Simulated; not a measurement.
## V_O (site 2) in TiAl2O5 (Cmcm), charge +1

How does the lattice of TiAl2O5 (Cmcm) respond to V_O (site 2) at charge +1, and which states lie at the filling edge? The model is a cell of 256 host atoms with 1 O taken out.

Program: an electronic-structure code. Level of theory: plane-wave PAW DFT, PBEsol; relaxation and single points of a defect supercell at fixed charge in a uniform background. Results are calculated unless marked as measured.

## (1) The starting structure

The cell holds 255 atoms: 32 Ti, 64 Al and 159 O. Its edges and angles: a = 13.438 Å, b = 20.586 Å, c = 20.061 Å, α = 82.8°, β = 49.5°, γ = 47.8°. It derives from TiAl2O5 (space group Cmcm). Nearest the centre at fractional (0.623, 0.405, 0.345): Al149 at 1.86 Å, Al23 at 1.86 Å, Al20 at 2.00 Å, Ti2 at 2.13 Å, O35 at 2.50 Å, O161 at 2.50 Å, O57 at 2.55 Å, O51 at 2.56 Å. The cell carries charge +1.

Known beforehand: the electronic dielectric constant, (4.04, 4.01, 4.42), and the static one, (10.47, 9.50, 23.16), computed on the host (DFPT, PBEsol).

The cell's shortest repeat is 13.4 Å.

The total moment is held at 1 μB.

## (2) Geometry, PBEsol

Random displacements of about 0.03 Å break the site symmetry at the start, so that the relaxation can reach a distorted minimum if there is one. Forces are taken at the zone centre alone. The cell holds 1 electron fewer than the neutral one, with a uniform background that keeps it neutral on the whole. The electron count is odd, so at least one spin is unpaired; this run locks the moment at 1 μB.

qp1_M1.relax_smeared/input.yaml reads:

```yaml
crystal:
  lattice:
    - [0.0, 9.36046515, 9.64149484]
    - [3.60384469, 0.0, 9.64149484]
    - [3.60384469, 9.36046515, 0.0]
  atoms:
    - { symbol: Ti, position: [0.46744276, 0.78255724, 0.21744276] }
    - { symbol: Ti, position: [0.46744276, 0.78255724, 0.71744276] }
    - { symbol: Ti, position: [0.96744276, 0.28255724, 0.21744276] }
    - { symbol: Ti, position: [0.96744276, 0.28255724, 0.71744276] }
    - { symbol: Ti, position: [0.03255724, 0.71744276, 0.28255724] }
    - { symbol: Ti, position: [0.03255724, 0.71744276, 0.78255724] }
    - { symbol: Ti, position: [0.53255724, 0.21744276, 0.28255724] }
    - { symbol: Ti, position: [0.53255724, 0.21744276, 0.78255724] }
    - { symbol: Al, position: [0.29230634, 0.65154386, 0.34845614] }
    - { symbol: Al, position: [0.29230634, 0.65154386, 0.84845614] }
    - { symbol: Al, position: [0.79230634, 0.15154386, 0.34845614] }
    - { symbol: Al, position: [0.79230634, 0.15154386, 0.84845614] }
    - { symbol: Al, position: [0.20769366, 0.84845614, 0.15154386] }
    - { symbol: Al, position: [0.20769366, 0.84845614, 0.65154386] }
    - { symbol: Al, position: [0.70769366, 0.34845614, 0.15154386] }
    - { symbol: Al, position: [0.70769366, 0.34845614, 0.65154386] }
    - { symbol: Al, position: [0.09845614, 0.45769366, 0.04230634] }
    - { symbol: Al, position: [0.09845614, 0.45769366, 0.54230634] }
    - { symbol: Al, position: [0.59845614, 0.95769366, 0.04230634] }
    - { symbol: Al, position: [0.59845614, 0.95769366, 0.54230634] }
    - { symbol: Al, position: [0.40154386, 0.04230634, 0.45769366] }
    - { symbol: Al, position: [0.40154386, 0.04230634, 0.95769366] }
    - { symbol: Al, position: [0.90154386, 0.54230634, 0.45769366] }
    - { symbol: Al, position: [0.90154386, 0.54230634, 0.95769366] }
    - { symbol: O, position: [0.43954696, 0.62719637, 0.37280363] }
    - { symbol: O, position: [0.43954696, 0.62719637, 0.87280363] }
    - { symbol: O, position: [0.93954696, 0.12719637, 0.37280363] }
    - { symbol: O, position: [0.93954696, 0.12719637, 0.87280363] }
    - { symbol: O, position: [0.06045304, 0.87280363, 0.12719637] }
    - { symbol: O, position: [0.06045304, 0.87280363, 0.62719637] }
    - { symbol: O, position: [0.56045304, 0.37280363, 0.12719637] }
    - { symbol: O, position: [0.56045304, 0.37280363, 0.62719637] }
    - { symbol: O, position: [0.37719637, 0.18954696, 0.31045304] }
    - { symbol: O, position: [0.37719637, 0.18954696, 0.81045304] }
    - { symbol: O, position: [0.87719637, 0.68954696, 0.31045304] }
    - { symbol: O, position: [0.87719637, 0.68954696, 0.81045304] }
    - { symbol: O, position: [0.12280363, 0.31045304, 0.18954696] }
    - { symbol: O, position: [0.12280363, 0.31045304, 0.68954696] }
    - { symbol: O, position: [0.62280363, 0.81045304, 0.18954696] }
    - { symbol: O, position: [0.62280363, 0.81045304, 0.68954696] }
    - { symbol: O, position: [0.33114106, 0.78646233, 0.21353767] }
    - { symbol: O, position: [0.33114106, 0.78646233, 0.71353767] }
    - { symbol: O, position: [0.83114106, 0.28646233, 0.21353767] }
    - { symbol: O, position: [0.83114106, 0.28646233, 0.71353767] }
    - { symbol: O, position: [0.16885894, 0.71353767, 0.28646233] }
    - { symbol: O, position: [0.16885894, 0.71353767, 0.78646233] }
    - { symbol: O, position: [0.66885894, 0.21353767, 0.28646233] }
    - { symbol: O, position: [0.66885894, 0.21353767, 0.78646233] }
    - { symbol: O, position: [0.25710783, 0.99289217, 0.00710783] }
    - { symbol: O, position: [0.25710783, 0.99289217, 0.50710783] }
    - { symbol: O, position: [0.75710783, 0.49289217, 0.00710783] }
    - { symbol: O, position: [0.75710783, 0.49289217, 0.50710783] }
    - { symbol: O, position: [0.24289217, 0.50710783, 0.49289217] }
    - { symbol: O, position: [0.24289217, 0.50710783, 0.99289217] }
    - { symbol: O, position: [0.74289217, 0.00710783, 0.49289217] }
    - { symbol: O, position: [0.74289217, 0.00710783, 0.99289217] }
    - { symbol: O, position: [0.46353767, 0.91885894, 0.08114106] }
    - { symbol: O, position: [0.46353767, 0.91885894, 0.58114106] }
    - { symbol: O, position: [0.96353767, 0.41885894, 0.08114106] }
    - { symbol: O, position: [0.96353767, 0.41885894, 0.58114106] }
    - { symbol: O, position: [0.03646233, 0.58114106, 0.41885894] }
    - { symbol: O, position: [0.03646233, 0.58114106, 0.91885894] }
    - { symbol: O, position: [0.53646233, 0.08114106, 0.41885894] }
    - { symbol: O, position: [0.53646233, 0.08114106, 0.91885894] }
  supercell: [1, 2, 2]
  defects: [{ vacancy: 39 }]
total_charge: 1
basis:
  ecutwfc: 420
  xc_grid: 2
hamiltonian:
  xc: pbesol
kpoints:
  mp_grid: { grid: [1, 1, 1] }
magnetization:
  spin_polarized: true
  initial_magnetization: 1
  spin_locking: { lock_magnetization: hard }
scf:
  occupations: { method: fermi_dirac, width: 0.01 }
  max_iter: 80
output:
  forces: true
  charged_corrections: { epsilon: [4.04, 4.01, 4.42], static_epsilon: [10.47, 9.5, 23.16] }
relax:
  f_tol: 0.01
  max_steps: 80
  random_displacement: { amplitude: 0.03, seed: 7 }
checkpoint:
  write: "../qp1_M1.relax_smeared.run"
  compress: false
  write_wavefunctions: true
  write_every: 100000
```

Started as:

```bash
$ dft run input.yaml --threads 12 --pin off --max-ram 56524MiB --backend cuda --events-out ev --progress --plain --runs-dir out --max-vram 78GiB
```

Numbers of over 12 decimals in the logs are rounded to 6 here.

The program printed:

```text
[... repeated set-up lines and file paths are left out, and long positions are rounded to six places ...]
Engine: dft, aarch64-unknown-linux-gnu
Pseudopotentials: kind: paw
Pseudopotential: Ti, paw, valence charge 12, recommended cutoff 420 eV (normal), Ti.paw
Pseudopotential: Al, paw, valence charge 3, recommended cutoff 420 eV (normal), Al.paw
Pseudopotential: O, paw, valence charge 6, recommended cutoff 420 eV (normal), O.paw
Functional definition: PBEsol
  exchange = pbesol_x
  correlation = pbesol_c
[...]
Crystal: 255 atoms, lattice volume = 2601.943 Å³
Basis set: ecut = 420 eV, 50855 PW (Γ), exchange–correlation on 180×288×270 points (8 copies of the dense FFT grid, shifted against one another)
Bands: 1020, of which v1, the nominal top of the filled ones, is band 765 counted from 1 (764 counted from 0)
Symmetry: 1 space group operations
k-points: 1
Non-local potential: Ti, projectors of the file, l = 0: 3, l = 1: 2, l = 2: 3, l = 3: 1
Non-local potential: Al, projectors of the file, l = 0: 2, l = 1: 2, l = 2: 1
Non-local potential: O, projectors of the file, l = 0: 2, l = 1: 2, l = 2: 1
PAW form: soft (Blöchl's): semilocal exchange-correlation on the pseudo side does not see the compensation charge
PAW frozen core: Ti, regenerated for the run's functional, and the local potential with it (the file was generated under x = pbe(κ = 0.804, μ = 0.219515), c = pbe(β = 0.066725))
PAW frozen core: Al, regenerated for the run's functional, and the local potential with it (the file was generated under x = pbe(κ = 0.804, μ = 0.219515), c = pbe(β = 0.066725))
PAW frozen core: O, regenerated for the run's functional, and the local potential with it (the file was generated under x = pbe(κ = 0.804, μ = 0.219515), c = pbe(β = 0.066725))
PAW one-centre angular grid: Ti, 590 points (default); XC on 64 Gauss nodes
PAW one-centre angular grid: Al, 110 points (default); XC on 64 Gauss nodes
PAW one-centre angular grid: O, 110 points (default); XC on 64 Gauss nodes
Initial density: superposition of atomic densities (chi_scale 0.1, normalization cell, long waves kept (reshape's long-wave potential 0.22 eV rms))
Starting moments: Σ|m| = 1 μB on 255 of 255 sites
Initial wavefunctions: pseudopotential atomic-orbital guess
[...]
Functional: x = pbesol(κ = 0.804, μ = 0.123457), c = pbesol(β = 0.046)
SCF iter   1: F=—  HF=-202373.703577 eV  |F-HF|=—  |Δ(HF+E_count)|=         —  Δρ=4.42e-2 (↑4.42e-2 ↓4.32e-2)  dr2=2.92e2  dr2_m=4.10e-1  M=1.000 μB ∫|m|=1.066 μB  β_m=0.30  ethr=3.10e-3  ⟨swp⟩=6.0  Hψ=8580  notcnv=0  defer=94
preconditioner: auto → Resta (q_TF=auto, 2.497 Å⁻¹)  ε∞=5.4  [insulator: Δε(μ)=0.206 eV  Ē_g=12.426 eV  σ=0.010 eV  W_gap=1.00  n_scr=680 (ndim 8)  ℏωp=26.0 eV  f_vac=0.000  D(μ)=0.01/eV (n_scr^D=0)  ε∞_Penn≈5.4]
spin=Collinear: Resta preconditioning applied to the charge; magnetization (m = ρ↑ − ρ↓) channel mixes plain (no charge-response kernel on spin).
SCF iter   2: F=—  HF=-202322.078227 eV  |F-HF|=—  |Δ(HF+E_count)|=    5.16e1  Δρ=2.69e-2 (↑2.68e-2 ↓2.69e-2)  dr2=1.02e2  dr2_m=6.86e-2  M=1.000 μB ∫|m|=1.049 μB  β_m=0.48  ethr=3.10e-3  ⟨swp⟩=2.0  Hψ=3834  notcnv=0  defer=490
[...]
SCF iter  14: F=-202293.161923 eV  HF=-202293.161922 eV  |F-HF|=3.96e-7  |Δ(HF+E_count)|=   1.88e-6  Δρ=3.24e-6 (↑3.24e-6 ↓3.03e-6)  dr2=1.24e-6  dr2_m=1.75e-8  M=1.000 μB ∫|m|=1.036 μB  ethr=1.64e-10  ⟨swp⟩=3.0  Hψ=5043  notcnv=0
SCF 1 converged in 14 iterations: F = -202293.161923 eV  dr2 = 1.24e-6
  greatest PAW one-centre occupation: 0.999 electrons in one spin orbital (limit 2), on the Ti atom at site 133 (counted from 0), in its partial waves of l = 0
relax step   1: F+E_penalty+E_count = -202293.16192275 eV  Δ(F+E_penalty+E_count) = +0.000e0 eV  max|allowed force component| = 2.664e0 eV/Å  Δτ_max = 0.0000 Å  (14 SCF iters, dr2 threshold 2.50e-6 eV, accepted)
[... the SCF cycles and remarks between the steps are left out from here to the last step ...]
relax step   2: F+E_penalty+E_count = -202295.46560209 eV  Δ(F+E_penalty+E_count) = -2.304e0 eV  max|allowed force component| = 1.146e0 eV/Å  Δτ_max = 0.0859 Å  (7 SCF iters, dr2 threshold 1.00e-4 eV, accepted)
relax step   3: F+E_penalty+E_count = -202296.46620832 eV  Δ(F+E_penalty+E_count) = -1.001e0 eV  max|allowed force component| = 2.151e-1 eV/Å  Δτ_max = 0.1240 Å  (7 SCF iters, dr2 threshold 8.21e-5 eV, accepted)
relax step   4: F+E_penalty+E_count = -202296.49124171 eV  Δ(F+E_penalty+E_count) = -2.503e-2 eV  max|allowed force component| = 6.325e-2 eV/Å  Δτ_max = 0.0219 Å  (7 SCF iters, dr2 threshold 2.89e-6 eV, accepted)
relax step   5: F+E_penalty+E_count = -202296.49280602 eV  Δ(F+E_penalty+E_count) = -1.564e-3 eV  max|allowed force component| = 2.025e-2 eV/Å  Δτ_max = 0.0058 Å  (8 SCF iters, dr2 threshold 2.50e-7 eV, accepted)
[...]
SCF 6 converged in 6 iterations: F = -202296.492967 eV  dr2 = 6.48e-8
relax step   6: F+E_penalty+E_count = -202296.49296673 eV  Δ(F+E_penalty+E_count) = -1.607e-4 eV  max|allowed force component| = 7.606e-3 eV/Å  Δτ_max = 0.0020 Å  (6 SCF iters, accepted)
[...]
SCF converged after 6 iterations
[...]
- { symbol: Ti, position: [0.532674, 0.608700, 0.641337] }
    - { symbol: Ti, position: [0.533101, 0.608785, 0.890883] }
    - { symbol: Al, position: [0.292293, 0.825625, 0.674292] }
    - { symbol: Al, position: [0.292470, 0.825716, 0.924435] }
    - { symbol: Al, position: [0.793637, 0.575130, 0.673496] }
    - { symbol: Al, position: [0.793782, 0.575717, 0.922789] }
    - { symbol: Al, position: [0.208195, 0.923793, 0.575779] }
    - { symbol: Al, position: [0.207240, 0.924232, 0.825908] }
    - { symbol: Al, position: [0.708002, 0.674185, 0.575571] }
    - { symbol: Al, position: [0.708813, 0.674323, 0.824685] }
    - { symbol: Al, position: [0.099127, 0.728737, 0.521243] }
    - { symbol: Al, position: [0.098637, 0.728985, 0.771232] }
    - { symbol: Al, position: [0.598980, 0.978363, 0.521395] }
    - { symbol: Al, position: [0.597853, 0.979192, 0.770950] }
    - { symbol: Al, position: [0.401235, 0.521239, 0.729043] }
    - { symbol: Al, position: [0.401382, 0.521438, 0.978808] }
    - { symbol: Al, position: [0.898387, 0.773119, 0.730643] }
    - { symbol: Al, position: [0.901438, 0.771342, 0.978804] }
    - { symbol: O, position: [0.439963, 0.813403, 0.686411] }
    - { symbol: O, position: [0.439419, 0.813713, 0.936437] }
    - { symbol: O, position: [0.945217, 0.562195, 0.683761] }
    - { symbol: O, position: [0.938644, 0.564104, 0.936321] }
    - { symbol: O, position: [0.061631, 0.934894, 0.563083] }
    - { symbol: O, position: [0.060317, 0.936420, 0.813721] }
    - { symbol: O, position: [0.560479, 0.686299, 0.563599] }
    - { symbol: O, position: [0.563174, 0.686011, 0.812286] }
    - { symbol: O, position: [0.377247, 0.594609, 0.654882] }
    - { symbol: O, position: [0.377233, 0.595027, 0.905147] }
    - { symbol: O, position: [0.876131, 0.845915, 0.655244] }
    - { symbol: O, position: [0.877322, 0.844766, 0.905377] }
    - { symbol: O, position: [0.118072, 0.658778, 0.597391] }
    - { symbol: O, position: [0.122861, 0.655228, 0.844671] }
    - { symbol: O, position: [0.624141, 0.904719, 0.594570] }
    - { symbol: O, position: [0.622085, 0.905378, 0.844769] }
    - { symbol: O, position: [0.331049, 0.893163, 0.607022] }
    - { symbol: O, position: [0.330668, 0.893361, 0.856788] }
    - { symbol: O, position: [0.835493, 0.641492, 0.604770] }
    - { symbol: O, position: [0.832640, 0.642995, 0.855569] }
    - { symbol: O, position: [0.170601, 0.855713, 0.642343] }
    - { symbol: O, position: [0.168868, 0.856698, 0.893447] }
    - { symbol: O, position: [0.669871, 0.606518, 0.642757] }
    - { symbol: O, position: [0.671347, 0.606060, 0.891533] }
    - { symbol: O, position: [0.257017, 0.996124, 0.504022] }
    - { symbol: O, position: [0.257271, 0.996567, 0.753578] }
    - { symbol: O, position: [0.757990, 0.746048, 0.503387] }
    - { symbol: O, position: [0.756817, 0.746207, 0.753012] }
    - { symbol: O, position: [0.243058, 0.753381, 0.746459] }
    - { symbol: O, position: [0.243683, 0.754138, 0.996006] }
    - { symbol: O, position: [0.743474, 0.503475, 0.746028] }
    - { symbol: O, position: [0.742616, 0.504447, 0.995075] }
    - { symbol: O, position: [0.464417, 0.958863, 0.540487] }
    - { symbol: O, position: [0.463197, 0.959496, 0.790652] }
    - { symbol: O, position: [0.966413, 0.708514, 0.539699] }
    - { symbol: O, position: [0.962756, 0.710069, 0.790900] }
    - { symbol: O, position: [0.034586, 0.791702, 0.710412] }
    - { symbol: O, position: [0.036398, 0.790608, 0.959525] }
    - { symbol: O, position: [0.536819, 0.540412, 0.709220] }
    - { symbol: O, position: [0.537084, 0.540508, 0.958849] }
```

Elapsed: 24 s, on 1 × NVIDIA GB200 with 12 threads of Arm Neoverse V2, shared host; peak memory 4.5 GiB.

(Continued in part 2 of 2.)

[Logs are printed without paths, hosts, clocks, repeated set-up lines and the standing remarks that a program may print on its own settings, such as how far it seeks lower states.]

[Hosts, paths, dates, database ids (printed as entryN), source tags and the programs' standing remarks are cut or masked in the printed files.]

[A defect's name tells the site on which it was built; relaxed atoms can leave that site.]

[For some hosts the program warned that the k-mesh of the response run may be too coarse for force constants and the static dielectric constant; such warnings are not shown here.]
